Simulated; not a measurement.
# Angle-resolved view of bilayer CdCl2, part 3 of 3

Aim: the bands that angle-resolved photoemission would see on bilayer CdCl2, and the vacuum level. Spin–orbit coupling is left out of the bands unless a step names it.

DFT, LDA, plane-wave PAW, default files, scalar-relativistic.

So far, gap on the k-mesh (eV): step 2 (the crystal that the slab is cut from) 2.71.

### Step 4. Layer-resolved bands, DOS and potential (continued)

Shapes are the site's partial DOS without matrix elements, which overweights lines from ligand s bands. The intensity by emission energy less the core level's binding energy, zero at the valence-band maximum; read off at these points; values in % of the unpolarised maximum:

```csv
emission energy less the core level's binding energy (eV),Cl K-beta,"Cl K-beta, E along x","Cl K-beta, E along y","Cl K-beta, E along z","Cl L2,3"
-15.50,0.250,0.240,0.240,0.270,7.79
-15.00,0.285,0.268,0.268,0.318,12.9
-14.50,0.337,0.307,0.307,0.397,24.3
-14.00,0.417,0.360,0.360,0.530,52.0
-13.50,0.504,0.411,0.411,0.689,93.8
-13.00,0.523,0.430,0.430,0.707,82.8
-12.50,0.495,0.441,0.441,0.603,39.0
-12.00,0.495,0.471,0.471,0.542,18.6
-11.50,0.527,0.521,0.521,0.538,10.4
-11.00,0.584,0.591,0.591,0.570,6.61
-10.50,0.666,0.683,0.683,0.630,4.55
-10.00,0.779,0.809,0.809,0.717,3.33
-9.50,0.938,0.987,0.987,0.840,2.56
-9.00,1.18,1.26,1.26,1.02,2.04
-8.50,1.57,1.70,1.70,1.29,1.70
-8.00,2.30,2.57,2.57,1.77,1.50
-7.50,3.95,4.55,4.55,2.75,1.50
-7.00,7.13,8.26,8.26,4.86,2.14
-6.50,8.41,9.06,9.06,7.11,4.63
-6.00,6.26,6.32,6.32,6.13,3.83
-5.50,5.07,5.22,5.22,4.77,1.45
-5.00,6.03,6.42,6.42,5.25,0.944
-4.50,9.88,10.9,10.9,7.90,0.949
-4.00,17.7,19.4,19.4,14.3,1.68
-3.50,24.8,25.8,25.8,23.0,2.79
-3.00,29.7,27.4,27.4,34.3,2.43
-2.50,41.6,37.3,37.3,50.3,1.70
-2.00,59.8,57.9,57.9,63.6,1.16
-1.50,81.9,80.2,80.2,85.3,1.16
-1.00,96.4,91.2,91.2,107,0.694
-0.83,99.6,95.1,95.1,109,0.698
-0.73,99.9,96.7,96.7,106,0.684
-0.63,98.9,97.4,97.4,102,0.655
-0.50,95.5,96.6,96.6,93.2,0.608
0.00,57.1,62.8,62.8,45.6,0.381
0.50,19.9,21.6,21.6,16.7,0.237
1.00,9.28,9.72,9.72,8.39,0.211
```

Sums over each group's atoms; left-over states aren't shared out by site. Site centres, by row:

```csv
group,element,shell,occupied states,centre of occupied part (eV),centre up to the window's top (eV)
layer 1,Cl,3s,1.948,-12.85,-12.43
layer 1,Cl,3p,5.62,-1.567,-1.189
layer 2,Cd,5s,0.6649,-5.855,1.229
layer 2,Cd,4d,9.98,-6.311,-6.301
layer 3,Cl,3s,1.948,-12.96,-12.54
layer 3,Cl,3p,5.616,-1.763,-1.38
middle,Cl,3s,1.948,-12.96,-12.54
middle,Cl,3p,5.616,-1.763,-1.38
other layers,Cd,5s,0.6649,-5.855,1.229
other layers,Cd,4d,9.98,-6.311,-6.301
other layers,Cl,3s,1.948,-12.85,-12.43
other layers,Cl,3p,5.62,-1.567,-1.189
```

The spectra weight each projected shell by its atomic cross section (Dirac–Hartree–Slater) and angular factor, for linear light with the analyser at 0° from the polarisation. Broadening, on top of any smearing of the DOS itself: a Gaussian of 0.2 eV and a Lorentzian of 0.2 eV plus 0.08 times the binding energy (full widths), Fermi edge at 300 K. Each atom is damped by exp[−depth/(λ cos θ)], θ = 60° from the normal, λ from the universal curve. Curves are cut 10 eV under the photon energy, above any shell that the free atom's threshold puts out of reach, or at the lower edge of the window: 11.2 eV at 21.2 eV, 15.8 eV at 40.8 eV, 15.8 eV at 1486.7 eV, 15.8 eV at 2984.3 eV and 15.8 eV at 9251.7 eV. A star in tables and legends marks shells that hold the states left over by the projection (0.8 % of the filled ones), a stand-in for orbitals that the files don't project on. Dipole terms alone, which is rough above 3 keV; no background, satellites or final-state effects.

Share of each shell in the spectrum's area (%), by photon energy:

```csv
shell,21.2 eV,40.8 eV,1486.7 eV,2984.3 eV,9251.7 eV
Cl 3s,0.0,5.1,17.4,26.8,53.1
Cl 3p,91.1,2.6,11.3,8.0,4.2
Cd 5s,0.0,0.1,0.9,1.8,6.8
Cd 4d,8.8,92.2,70.4,63.2,35.6
```

Cross sections used, in Mb an electron:

```csv
shell,21.2 eV,40.8 eV,1486.7 eV,2984.3 eV,9251.7 eV
Cl 3s,-,0.19,0.0012,2.5e-4,1.4e-5
Cl 3p,2.7,0.12,3.8e-4,4.2e-5,8.2e-7
Cd 5s,0.0084,0.029,3.6e-4,1.0e-4,1.0e-5
Cd 4d,0.96,3.6,0.0026,3.3e-4,6.4e-6
```

Regions along c: top from 13.1 to 19.1 Å, middle from 10.1 to 13.1 Å.

States with weight above 0.08 nearest the zero at M of the zone, within the window kept, -6.5 to 6.4 eV (levels that the program groups as degenerate share a row):

```csv
E (eV),"weight, total","weight, top","weight, middle"
-4.49,1.00,0.25,0.51
-3.77,1.00,0.38,0.24
-2.41,1.00,0.38,0.25
-2.03,1.00,0.06,0.88
-1.86,2.00,0.47,1.06
-1.40,1.00,0.24,0.53
-1.27,2.00,0.84,0.32
-1.05,1.00,0.49,0.02
-1.01,1.00,0.49,0.02
-0.13,1.00,0.08,0.84
```

States with weight above 0.08 nearest the zero at Γ of the zone, within the window kept, -6.5 to 6.4 eV (levels that the program groups as degenerate share a row):

```csv
E (eV),"weight, total","weight, top","weight, middle"
-2.67,1.00,0.29,0.42
-2.30,1.00,0.33,0.34
-1.88,2.00,0.37,1.25
-1.23,2.00,0.77,0.47
-0.73,1.00,0.32,0.35
-0.46,2.00,0.76,0.47
-0.38,1.00,0.36,0.29
0.00,2.00,0.42,1.17
2.98,1.00,0.33,0.34
4.07,1.00,0.42,0.16
```

States with weight above 0.08 nearest the zero at X of the zone, within the window kept, -6.5 to 6.4 eV (levels that the program groups as degenerate share a row):

```csv
E (eV),"weight, total","weight, top","weight, middle"
-2.67,1.00,0.24,0.56
-1.73,1.00,0.43,0.18
-1.25,1.00,0.16,0.65
-1.00,1.00,0.39,0.21
-0.97,1.00,0.81,0.14
-0.92,1.00,0.51,0.28
-0.51,1.00,0.10,0.90
-0.49,1.00,0.34,0.45
-0.36,1.00,0.26,0.61
-0.34,1.00,0.00,0.00
```

The largest force component on a free atom is 0.073 eV/Å. The relaxation held a dispersion term that this run leaves out, so the two needn't agree; the term doesn't enter the levels.

### Step 5. Constant-energy maps

Analysers record intensity over the zone at fixed energy, so the same weights are taken on a square grid of wave vectors.

File input.yaml:

```yaml
crystal:
  lattice:
    - [4.07707569, 0.0, 0.0]
    - [0.0, 4.07707569, 0.0]
    - [0.0, 0.0, 23.2214129811]
  atoms:
    - { symbol: Cl, position: [0.5, 0.0, 0.6505389656] }
    - { symbol: Cd, position: [0.5, 0.5, 0.5922945427] }
    - { symbol: Cl, position: [0.0, 0.5, 0.5349208088] }
    - { symbol: Cl, position: [0.5, 0.0, 0.4650791912] }
    - { symbol: Cd, position: [0.5, 0.5, 0.4077054573] }
    - { symbol: Cl, position: [0.0, 0.5, 0.3494610344] }
kpoints:
  mp_grid: { grid: [6, 6, 1] }
scf:
  occupations: { method: fermi_dirac, width: 0.02 }
  n_extra_bands: 11
hamiltonian:
  xc: lda
  pseudopotentials: { kind: paw }
output:
  forces: true
  write_potential: true
  volumetric_format: []
  eigenstates:
    kpoints:
      - [0.3803132, 0.3803132, 0.0]
      - [0.4422818, 0.3803132, 0.0]
      - [-0.4957495, 0.3803132, 0.0]
      - [-0.4337808, 0.3803132, 0.0]
      - [-0.3718121, 0.3803132, 0.0]
      - [-0.3098434, 0.3803132, 0.0]
      # [... 113 more points ...]
      - [-0.0619687, 0.0, 0.0]
      - [0.0, 0.0, 0.0]
    e_range: [-3.0, 1.5]
    unfold:
      supercell_matrix: [[1, 0, 0], [0, 1, 0], [0, 0, 1]]
      layers:
        axis: 3
        edges: [0.177206, 0.436392, 0.436492, 0.563508, 0.563608, 0.822793]
```

Run with:

```console
$ dft run input.yaml --threads 4 --pin off --max-ram 8192MiB --backend cpu --events-out ev --progress --plain --runs-dir out
```

Numbers of over 12 decimals in the logs are rounded to 6 here.

What it wrote:

```text
[...]
Crystal: 6 atoms, lattice volume = 385.999 Å³
Basis set: ecut = 420 eV, 7557 PW (Γ)
Bands: 45, of which v1, the nominal top of the filled ones, is band 34 counted from 1 (33 counted from 0)
Symmetry: 8 space group operations
[...]
k-points: 10 of 36
[...]
SCF iter   1: F=—  HF=-20417.595503 eV  |F-HF|=—  |Δ(HF+E_count)|=         —  Δρ=4.88e-3  dr2=8.20e-2  ethr=1.77e-3  ⟨swp⟩=11.0  Hψ=2427  notcnv=0  defer=6
[...]
SCF iter   7: F=-20417.566915 eV  HF=-20417.566915 eV  |F-HF|=3.98e-8  |Δ(HF+E_count)|=   6.45e-8  Δρ=4.88e-6  dr2=9.47e-8  ethr=1.47e-10  ⟨swp⟩=19.4  Hψ=3753  notcnv=0
SCF 1 converged in 7 iterations: F = -20417.566915 eV  dr2 = 9.47e-8
[...]
SCF converged after 7 iterations
Free energy (F): -20417.566915 eV
[...]
Internal energy: -20417.566915 eV  (E = F + TS)
E sigma→0 (E₀):  -20417.566915 eV
Fermi energy:    -1.809985 eV
[...]
--- Forces (eV/Å), atoms counted from 1 ---
  atom   1  Cl     0.00000000     0.00000000     0.07282164
  atom   2  Cd    -0.00000000     0.00000000     0.07247205
  atom   3  Cl     0.00000000     0.00000000     0.02621626
  atom   4  Cl     0.00000000     0.00000000    -0.02621626
  atom   5  Cd     0.00000000     0.00000000    -0.07247205
  atom   6  Cl     0.00000000     0.00000000    -0.07282164
  max |Σ_I F_I| component: 2.78e-17 eV/Å
--- Band table (eV; the first three rows and the last of 10) ---
  k-point 0: bands = [... 30 lower, -3.7700, -3.6884, -3.3081, -3.3081, -0.3267, 0.7655, 2.3061, 2.9080, ... 7 higher]
  k-point 1: bands = [... 30 lower, -3.7532, -3.6452, -3.4635, -3.3855, 0.2160, 1.0086, 2.6996, 3.1679, ... 7 higher]
  k-point 2: bands = [... 30 lower, -3.7981, -3.7322, -3.5828, -3.5433, 0.9764, 1.1391, 3.4831, 3.9128, ... 7 higher]
  k-point 9: bands = [... 30 lower, -4.5800, -4.3550, -4.3153, -3.4364, 2.7261, 2.8354, 2.9762, 2.9762, ... 7 higher]
```

Wall time 34 s (4 threads of Intel Xeon at 2.60GHz (Ice Lake), shared host); peak memory 1.4 GiB.

A(k, E = -0.30 eV), top over kx and ky. Zero: valence-band maximum; centre [0, 0, 0]; axes [1, 0, 0], [0, 1, 0].

Values in eV⁻¹, 12 rows by 16 columns, each cell a mean:
```
0.15 0.13 0.14 0.17 0.25 0.50 1.44 3.10 3.10 1.44 0.50 0.25 0.17 0.14 0.13 0.15
0.15 0.13 0.13 0.16 0.23 0.43 1.34 3.06 3.06 1.34 0.43 0.23 0.16 0.13 0.13 0.15
0.16 0.14 0.14 0.18 0.27 0.57 1.55 3.03 3.03 1.55 0.57 0.27 0.18 0.14 0.14 0.16
0.20 0.17 0.18 0.23 0.42 1.12 2.31 2.28 2.28 2.31 1.12 0.42 0.23 0.18 0.17 0.20
0.44 0.38 0.39 0.52 1.05 2.03 2.22 1.86 1.86 2.22 2.03 1.05 0.52 0.39 0.38 0.44
1.11 1.00 1.04 1.17 1.42 1.76 2.02 1.73 1.73 2.02 1.76 1.42 1.17 1.04 1.00 1.11
1.11 1.00 1.04 1.17 1.42 1.76 2.02 1.73 1.73 2.02 1.76 1.42 1.17 1.04 1.00 1.11
0.44 0.38 0.39 0.52 1.05 2.03 2.22 1.86 1.86 2.22 2.03 1.05 0.52 0.39 0.38 0.44
0.20 0.17 0.18 0.23 0.42 1.12 2.31 2.28 2.28 2.31 1.12 0.42 0.23 0.18 0.17 0.20
0.16 0.14 0.14 0.18 0.27 0.57 1.55 3.03 3.03 1.55 0.57 0.27 0.18 0.14 0.14 0.16
0.15 0.13 0.13 0.16 0.23 0.43 1.34 3.06 3.06 1.34 0.43 0.23 0.16 0.13 0.13 0.15
0.15 0.13 0.14 0.17 0.25 0.50 1.44 3.10 3.10 1.44 0.50 0.25 0.17 0.14 0.13 0.15
```
Columns: kx (Å⁻¹) from -0.955 to 0.955; rows upwards: ky (Å⁻¹) from -0.955 to 0.955.

A(k, E = -0.80 eV), top over kx and ky. Zero: valence-band maximum; centre [0, 0, 0]; axes [1, 0, 0], [0, 1, 0].

Ten even steps from '_' (0.55 eV⁻¹) to '@' (4.47 eV⁻¹):
```
==..__..++==::==::......::==::==++..__..==
..______::%%--..__________..--%%::______..
..______..##==______________==##..______..
::______::%%--......__......--%%::______::
==......++==::==::......::==::==++......==
##==--==##::++++::......::++++::##==--==##
**@@@@@@++++##--..::::::..--##++++@@@@@@**
==++**====**==....------....==**====**++==
--::::::==++==::--......--::==++==::::::--
==::::--==++**--..______..--**++==--::::==
--::::----==##--..__..__..--##==----::::--
==::::--==++**--..______..--**++==--::::==
--::::::==++==::--......--::==++==::::::--
==++**====**==....------....==**====**++==
**@@@@@@++++##--..::::::..--##++++@@@@@@**
##==--==##::++++::......::++++::##==--==##
==......++==::==::......::==::==++......==
::______::%%--......__......--%%::______::
..______..##==______________==##..______..
..______::%%--..__________..--%%::______..
==..__..++==::==::......::==::==++..__..==
```
Columns: kx (Å⁻¹) from -0.955 to 0.955; rows upwards: ky (Å⁻¹) from -0.955 to 0.955.

Levels are drawn here with a half width of 0.08 eV, so heights of A(k,E) don't compare between steps with other widths.

In the map at -0.30 eV the intensity peaks 0.95 Å⁻¹ from the map's centre (the map runs past the first zone), and 33 % of the points pass 30 % of that peak; the grid step of 0.10 Å⁻¹ is coarse against sharp contours.

### Step 6. What came out

| Property | Result |
| --- | --- |
| ionisation potential | 7.80 eV |
| electron affinity (Kohn–Sham) | 4.82 eV |

**Reading.** The valence top of bilayer CdCl2 lies 7.80 eV below the vacuum and the lowest empty level 4.82 eV. The gap on the path is direct at Γ. The scalar-relativistic gap is 0.27 eV wider than in the crystal as given, the usual direction, since the bands that disperse along the stacking narrow in few sheets; relaxation of the sheet may add to it. At 21.2 eV the valence spectrum has its highest listed peaks within 10.8 eV at 0.8 eV (Cl 3p) and 1.6 eV (Cl 3p). At 1486.7 eV the valence spectrum has its highest listed peak within 13 eV at 6.5 eV (Cd 4d). The shell named is the one with most of the intensity, cross sections included, not always the one with most states there. In the main run, from 1486.7 eV towards hard X-rays the Cl 3s share grows by 36 points, as its cross section falls more slowly with photon energy than those of the shells it gains on. The structure comes from a computed Materials Project entry, not from a measurement. The in-plane lattice is the parent's, not this functional's own, and band edges are sensitive to such strain. Semilocal functionals put filled localised shells such as Cd 4d too near the top of the filled states. Spin–orbit coupling is left out, which matters for the heavy atoms here. The affinity uses the Kohn–Sham gap, which is too small, so the true affinity is lower and the true ionisation potential usually higher.

[Logs are printed without paths, hosts, clocks, repeated set-up lines and the standing remarks that a program may print on its own settings, such as how far it seeks lower states.]

[Hosts, paths, dates, database ids (printed as entryN), source tags and the programs' standing remarks are cut or masked in the printed files.]

[Maps of the electrostatic potential energy from the program leave out the sawtooth potential of an applied field or a dipole correction, so their vacuum need not be flat; work functions include it.]
